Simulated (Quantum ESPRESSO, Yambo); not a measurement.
# Excitons of BaS (Fm-3m): kernels and approximations, part 3 of 3

Wanted: excitons and ε₂ of BaS (Fm-3m), with cost.

Quantum ESPRESSO 7.5 and Yambo 5.3.0; PBE and many-body steps on it, plane waves. Known limits of the many-body steps: not at the basis limit; no spin-orbit coupling; bindings not settled in the k mesh.

So far. Step 9 (Finite momentum (q 3)): The lowest state lies at 4.153 eV.

## 11. Window without empty bands

Level of this step: Bethe-Salpeter equation on PBE with a scissors shift, plane waves, norm-conserving pseudopotentials (Yambo).

File bse9.in:

```
optics
bss
bse
em1s
dipoles
rim_cut
RandQpts= 1000000
RandGvec= 1 RL
Chimod= "HARTREE"
BSKmod= "SEX"
BSEmod= "resonant"
BSSmod= "d"
BSENGexx= 30 Ry
BSENGBlk= 6 Ry
% BSEQptR
 1 | 1 |
%
% BSEBands
 7 | 8 |
%
% BEnRange
 0 | 7 | eV
%
% BDmRange
 0.1 | 0.1 | eV
%
BEnSteps= 141
% BLongDir
 1 | 0 | 0 |
%
% BndsRnXs
 1 | 134 |
%
NGsBlkXs= 6 Ry
% LongDrXs
 1 | 1 | 1 |
%
% KfnQP_E
 1.512 | 1.0 | 1.0 |
%
WRbsWF
```

Launch:

```sh
$ OMP_NUM_THREADS=1 mpirun -n 4 yambo -F bse9.in -J bse9,bse3_W -C bse9 > bse9.log
```

Log:

```text
 Yambo, version 5.3.0

 [02] CORE Variables Setup
 =========================

  [... cell, symmetries and grids as in the set-up ...]

  [02.05] Energies & Occupations
  ==============================

  [X] === General ===
  [X] Electronic Temperature                        :  0.000000  0.000000 [eV K]
  [X] Bosonic    Temperature                        :  0.000000  0.000000 [eV K]
  [X] Finite Temperature mode                       : no
  [X] El. density                                   :  0.24558E+24 [cm-3]
  [X] Fermi Level                                   :  5.894091 [eV]

  [X] === Gaps and Widths ===
  [X] Conduction Band Min                           :  2.146280 [eV]
  [X] Valence Band Max                              :  0.000000 [eV]
  [X] Filled Bands                                  :   8
  [X] Empty Bands                                   :    9  279
  [X] Direct Gap                                    :  2.272370 [eV]
  [X] Direct Gap localized at k                     :   7
  [X] Indirect Gap                                  :  2.146280 [eV]
  [X] Indirect Gap between kpts                     :   1   7
  [X] Last valence band width                       :  1.057937 [eV]
  [X] 1st conduction band width                     :  3.430145 [eV]

 [03] Transferred momenta grid and indexing
 ==========================================

 IBZ Q-points                                      :   8
 BZ  Q-points                                      :   64

 K/Q-points units:
 rlu = crystal or reduced units; cc = cartesian coordinates; iku = interal k-units

 Q [1]          [rlu]:  0.000000  0.000000  0.000000
 Q [2]          [rlu]:  0.74313E-17  0.74313E-17  0.25000
 Q [3]          [rlu]: -0.14863E-16 -0.14863E-16 -0.50000
[...]
3.62583   3.90611   3.90611   3.90611   4.83013   4.83013   8.55574  14.71718
  Eqp @ K [2]
  -26.03225 -11.82731 -11.11473 -11.11473  -9.55549  -1.12801  -0.60809  -0.60809
[...]
Eqp @ K [3]
[...]
Eqp @ K [4]
[...]
Eqp @ K [5]
[...]
[... 2 further k-points ...]
  Eqp @ K [8]
  -25.99635 -11.63157 -11.43545 -11.43545  -9.70100  -1.09526  -0.46851  -0.46851
    4.30218   4.30218   6.32622   6.90234   7.55932   9.56321  10.57239  10.57239

 [06] Dipoles
 ============

  [06.01] Setup: observables and procedures
  =========================================

  [WARNING] [r,Vnl^pseudo] included in position and velocity dipoles.

  [WARNING] In case H contains other non local terms, these are neglected

 [07] Static Dielectric Matrix
 =============================

 [RD./bse3_W//ndb.em1s]----------------------------------------------------------
  Brillouin Zone Q/K grids (IBZ/BZ)                :    8   64    8   64
  RL vectors                                       :  2421 [WF]
  Coulomb cutoff potential                         : none
  Electronic Temperature                           :  0.000000 [K]
  Bosonic    Temperature                           :  0.000000 [K]
  Static diel. fun.  energies                      : Perdew, Burke & Ernzerhof(X)+Perdew, Burke & Ernzerhof(C)
  wavefunctions                                    : Perdew, Burke & Ernzerhof(X)+Perdew, Burke & Ernzerhof(C)
  Global Gauge                                     : length
  X matrix size                                    :  137
  X band range                                     :    1  134
  X e/h energy range                               : -1.000000 -1.000000 [eV]
  X Time ordering                                  : T
  X Hxc Kernel                                     : HARTREE
  X Drude frequency                                :  0.000000  0.000000
  X poles                                          :  100.0000 [o/o]
  RL vectors in the sum                            :  2421

[ERROR] STOP signal received while in[08.01.01] Transition pre-analysis @q1
[ERROR] The whole BSE has zero dimension !
```

The run stopped with an error.

The program's words: [ERROR] STOP signal received while in[08.01.01] Transition pre-analysis @q1 [ERROR] The whole BSE has zero dimension !

The fault put into this input: window without empty bands.

## 12. Empty states on the mesh, 6×6×6 mesh, 76 bands

This step: Quantum ESPRESSO 7.5; DFT, PBE, plane waves, norm-conserving pseudopotentials.

File pw.in:

```
&control
  calculation = 'nscf'
  prefix = 'x'
  outdir = 'o'
  pseudo_dir = 'pseudo'
/
&system
  ibrav = 0
  nat = 2
  ntyp = 2
  ecutwfc = 40.0
  nbnd = 76
  force_symmorphic = .true.
/
&electrons
  conv_thr = 1e-9
  electron_maxstep = 80
  diago_full_acc = .true.
  diago_thr_init = 5e-6
/
ATOMIC_SPECIES
  Ba 137.33 Ba.upf
  S 32.06 S.upf
CELL_PARAMETERS angstrom
  0.0000000000 3.1937500000 3.1937500000
  3.1937500000 0.0000000000 3.1937500000
  3.1937500000 3.1937500000 0.0000000000
ATOMIC_POSITIONS crystal
  Ba 0.0000000000 0.0000000000 0.0000000000
  S 0.5000000000 0.5000000000 0.5000000000
K_POINTS automatic
  6 6 6 0 0 0
```

Launch:

```sh
$ OMP_NUM_THREADS=1 mpirun -n 4 pw.x -nk 4 -in pw.in > pw.out
```

Log:

```text
[banner, memory and clock lines left out]
Program PWSCF v.7.5 starts

     Atomic positions and unit cell read from directory:
     o/x.save/

     Message from routine setup:
     using ibrav=0 with symmetry is DISCOURAGED, use correct ibrav instead

     G-vector sticks info

     bravais-lattice index     =            0
     lattice parameter (alat)  =       8.5352  a.u.
     unit-cell volume          =     439.6725 (a.u.)^3
     number of atoms/cell      =            2
     number of atomic types    =            2
     number of electrons       =        16.00
[...]
61.1016  61.1043  61.9640  61.9640

          k = 0.1179 0.1179-0.1179 (  1877 PWs)   bands (ev):

[...]
59.2959  60.1436  60.1436  60.8485

          k = 0.2357 0.2357-0.2357 (  1886 PWs)   bands (ev):

[...]
46.8488  47.3584  47.4727  47.4727  47.9481  50.0178  52.2533  52.2533
    53.3925  53.3925  53.7283  54.0255  54.0255  54.5100  55.3609  56.0695
    56.0695  56.7043  57.5223  57.5223

          k =-0.3536-0.3536 0.3536 (  1892 PWs)   bands (ev):

     [... further k-points ...]

     highest occupied, lowest unoccupied level (ev):     5.8941    8.0404

     XML data file, pseudopotentials, collected wavefunctions
```

Wall time 4.2 s (4 MPI ranks); peak memory 0.23 GiB; 16 s of CPU time.

Numbers from this step:

```yaml
gap: 2.146 eV
k_of_the_valence_top: 0, 0, 0
k_of_the_conduction_bottom: 0, -0.5, -0.5
least_direct_gap: 2.272 eV
k_points_computed: 16
lowest_point_of_the_top_converged_band_above_the_valence_top: 51.5139 eV
```

On this mesh the gap is 2.146 eV.

## 13. Conversion and set-up

This step: Yambo 5.3.0; conversion and set-up on PBE, plane waves, norm-conserving pseudopotentials.

Launch:

```sh
$ (cd o/x.save; p2y > p2y.log; mv SAVE ../..); yambo > setup.log
```

Log:

```text
 Yambo, version 5.3.0

 [02] CORE Variables Setup
 =========================

  [02.01] Unit cells
  ==================

  Cell kind             :  FCC
  Atoms in the cell     :  Ba  S
  number of Ba atoms    :  1
  number of S  atoms    :  1

  List of atomic masses
  Mass of Ba    :  137.3300
  Mass of S     :  32.06000

  List of atomic coordinates    : [cc]
  Ba1       :  0.000000  0.000000  0.000000  order 1
  S1       :  6.035313  6.035313  6.035313  order 2

  Alat factors          :  6.035313  6.035313  6.035313 [a.u.]
  Direct lattice volume :  439.6725 [a.u.]
[...]
Q [ 1]         [rlu]:  0.000000  0.000000  0.000000
 Q [ 2]         [rlu]:  0.40418E-17  0.40418E-17  0.16667
 Q [ 3]         [rlu]:  0.80835E-17  0.80835E-17  0.33333
[...]
Q [ 8]         [rlu]: -0.68184E-16  0.16667     -0.33333
 Q [ 9]         [rlu]: -0.69886E-17  0.16667     -0.16667
 Q [10]         [rlu]:  0.99317E-17  0.33333      0.33333
     [... 4 further rows ...]
 Q [15]         [rlu]:  0.166667  0.333333 -0.333333
 Q [16]         [rlu]:  0.166667 -0.500000 -0.333333

  [03.01] X indexes
  =================

   [03.01.01] Sigma indexes
   ========================

 [06] Game Over & Game summary
```

## 14. k mesh (6×6×6)

This step: Bethe-Salpeter equation on PBE with a scissors shift, plane waves, norm-conserving pseudopotentials.

bse11.in, as its differences from bse9.in of step 11:

```diff
@@ -13,3 +13,3 @@
 BSENGexx= 30 Ry
-BSENGBlk= 6 Ry
+BSENGBlk= 4 Ry
 % BSEQptR
@@ -18,3 +18,3 @@
 % BSEBands
- 7 | 8 |
+ 6 | 14 |
 %
@@ -31,5 +31,5 @@
 % BndsRnXs
- 1 | 134 |
+ 1 | 76 |
 %
-NGsBlkXs= 6 Ry
+NGsBlkXs= 4 Ry
 % LongDrXs
```

Launch:

```sh
$ OMP_NUM_THREADS=1 mpirun -n 4 yambo -F bse11.in -J bse11 -C bse11 > bse11.log
```

Log:

```text
 Yambo, version 5.3.0

 [02] CORE Variables Setup
 =========================

  [... cell, symmetries and grids as in the set-up ...]

  [02.05] Energies & Occupations
  ==============================

  [X] === General ===
  [X] Electronic Temperature                        :  0.000000  0.000000 [eV K]
  [X] Bosonic    Temperature                        :  0.000000  0.000000 [eV K]
  [X] Finite Temperature mode                       : no
  [X] El. density                                   :  0.24558E+24 [cm-3]
[...]
[08.01.04] Independent Particles properties @q1
   ===============================================

   ==========================================================

   [BSE] Exchange components :  1291
   [BSE] Correlation components :    65   385

    [08.01.05.01] Screened interaction header I/O
    =============================================

    [08.01.05.02] Main kernel loop
    ==============================

    [08.01.05.03] Wave-Function Phases
    ==================================

    [BSE] WF phases found       :  65.33565 [o/o]

   [08.01.06] BSE solver(s) @q1
   ============================

   [08.01.07] Diago Solver @q1
   ===========================

 [11] Game Over & Game summary
```

This step gave:

```yaml
transitions_in_the_window: 3888
direct_gap_of_the_transition_levels: 3.784 eV
lowest_state: 3.423 eV
first_strong_exciton_over_a_fiftieth_of_the_strongest_listed: 3.435 eV
binding_of_the_lowest_state_below_the_direct_gap: 0.3611 eV
coulomb_term_of_one_mesh_cell: 0.3749 eV
```

The binding is 0.96 times the screened Coulomb term of one mesh cell (0.37 eV), so it is not shown settled.

The lowest state lies at 3.423 eV, 0.361 eV under the direct gap.

The ε₂ has structure finer than the step of the table below, so its rows give means over 0.25 eV, whole bins alone (the curve runs from 0 to 7 eV). Peaks (eV: height): BSE 3.800: 3.89, 4.250: 5.89, 4.800: 4.79, 5.450: 9.35, 6.000: 11.2, 6.200: 11.7, 6.900: 10.3; no electron-hole interaction 4.150: 2.13, 4.700: 3.87, 5.250: 3.93, 5.850: 4.39, 6.650: 9.51.

Field along x; broadening 0.1 eV; transition window only. Limits: finite bands, cutoff and mesh; no spin-orbit coupling; exciton not shown settled in the k mesh. Table of ε₂ by photon energy; means over each step:

```
photon energy (eV)     BSE  no electron-hole interaction
              0.25  0.0312                        0.0219
              0.50  0.0347                        0.0238
              0.75  0.0388                        0.0261
              1.00  0.0438                        0.0288
              1.25  0.0501                        0.0319
              1.50  0.0579                        0.0357
              1.75  0.0683                        0.0403
              2.00  0.0824                        0.0460
              2.25   0.103                        0.0535
              2.50   0.136                        0.0636
              2.75   0.196                        0.0781
              3.00   0.353                         0.101
              3.25    1.25                         0.148
              3.50    2.73                         0.306
              3.75    3.01                          1.07
              4.00    1.97                          1.29
              4.25    4.44                          1.34
              4.50    3.15                          1.48
              4.75    4.03                          3.17
              5.00    3.33                          2.36
              5.25    4.42                          3.45
              5.50    7.48                          2.54
              5.75    4.64                          3.55
              6.00    9.39                          3.37
              6.25    9.60                          3.55
              6.50    5.61                          5.45
              6.75    6.40                          7.79
```

## 15. The runs together

```
                                   run   mesh  transitions  broadening (eV)  direct gap (eV)  lowest state (eV)  binding (eV)  mesh cell's term (eV)  tallest peak (eV)  height
                              excitons  4×4×4         1152              0.1            3.784              3.291         0.494                  0.536               5.80    16.7
            triplet (no exchange term)  4×4×4         1152              0.1            3.784              3.262         0.523                  0.536                  -       -
                   beyond Tamm-Dancoff  4×4×4         1152              0.1            3.784              3.290         0.494                  0.536               5.75    15.9
                 finite momentum (q 2)  4×4×4         1152              0.1                -              3.772             -                      -               6.30    9.00
                 finite momentum (q 3)  4×4×4         1152              0.1                -              4.153             -                      -               5.10    2.30
RPA with local fields (no direct term)  4×4×4         1152              0.1            3.784                  -             -                      -               8.30    8.90
                        k mesh (6×6×6)  6×6×6         3888              0.1            3.784              3.423         0.361                  0.375               6.20    11.7
```

## 16. What came out

```
excitons                               : lowest state 3.291 eV (not settled in the k mesh)
triplet (no exchange term)             : lowest state 3.262 eV (not settled in the k mesh)
beyond Tamm-Dancoff                    : lowest state 3.290 eV (not settled in the k mesh)
finite momentum (q 2)                  : lowest state 3.772 eV (not settled in the k mesh)
finite momentum (q 3)                  : lowest state 4.153 eV (not settled in the k mesh)
RPA with local fields (no direct term) : tallest peak 8.3 eV
k mesh (6×6×6)                         : lowest state 3.423 eV (not settled in the k mesh)
```

What this shows: On the 4×4×4 mesh the lowest exciton lies at 3.291 eV, 0.494 eV below the direct gap; one cell of the mesh carries a screened Coulomb term of 0.54 eV, so this binding is not shown settled. That state is dark or weak; the first strong one lies at 3.309 eV. Bindings below are those of the lowest state. Triplet (no exchange term), against «excitons (4×4×4)»: the lowest state moves by −0.029 eV (keys changed: BSENGexx, BEnSteps and BEnRange). Triplets are dark. Beyond Tamm-Dancoff, against «excitons (4×4×4)»: the lowest state stays within 0.01 eV (keys changed: BSEmod, BEnSteps and BEnRange). Finite momentum (q 2), against «excitons (4×4×4)»: the lowest state moves by +0.481 eV (keys changed: BSEQptR, BEnSteps and BEnRange). Finite momentum (q 3), against «excitons (4×4×4)»: the lowest state moves by +0.863 eV (keys changed: BSEQptR, BEnSteps and BEnRange). RPA with local fields (no direct term), against «excitons (4×4×4)»: the tallest peak goes from 5.80 eV to 8.30 eV (keys changed: BSKmod, BSSmod and BSHayTrs). k mesh (6×6×6), against «excitons (4×4×4)»: the lowest state moves by +0.133 eV (keys changed: BndsRnXs, NGsBlkXs, BSENGBlk, BEnSteps, BEnRange and the mesh). A rigid shift treats all transitions alike. In the G0W0 table the openings from the upper filled bands to the empty bands at the same k run from +1.39 to +1.97 eV (median +1.61), where the shift is +1.51 eV, so peaks stand off by such differences. Lines within a few meV of each other can be one level split by numerical noise, or distinct levels. Screening is static and electronic alone, and only transitions inside the band window count. The many-body steps are scalar-relativistic: spin-orbit coupling is not in them.

[Paths, hosts, dates, memory and timing lines, banners, echoed tables and standing remarks are left out of the program output.]

[Logs are printed without paths, hosts, clocks, repeated set-up lines and the standing remarks that a program may print on its own settings, such as how far it seeks lower states.]

[Runs of the session that timed out or met a known fault of the program may be left out.]

[Hosts, paths, dates, database ids (printed as entryN), source tags and the programs' standing remarks are cut or masked in the printed files.]
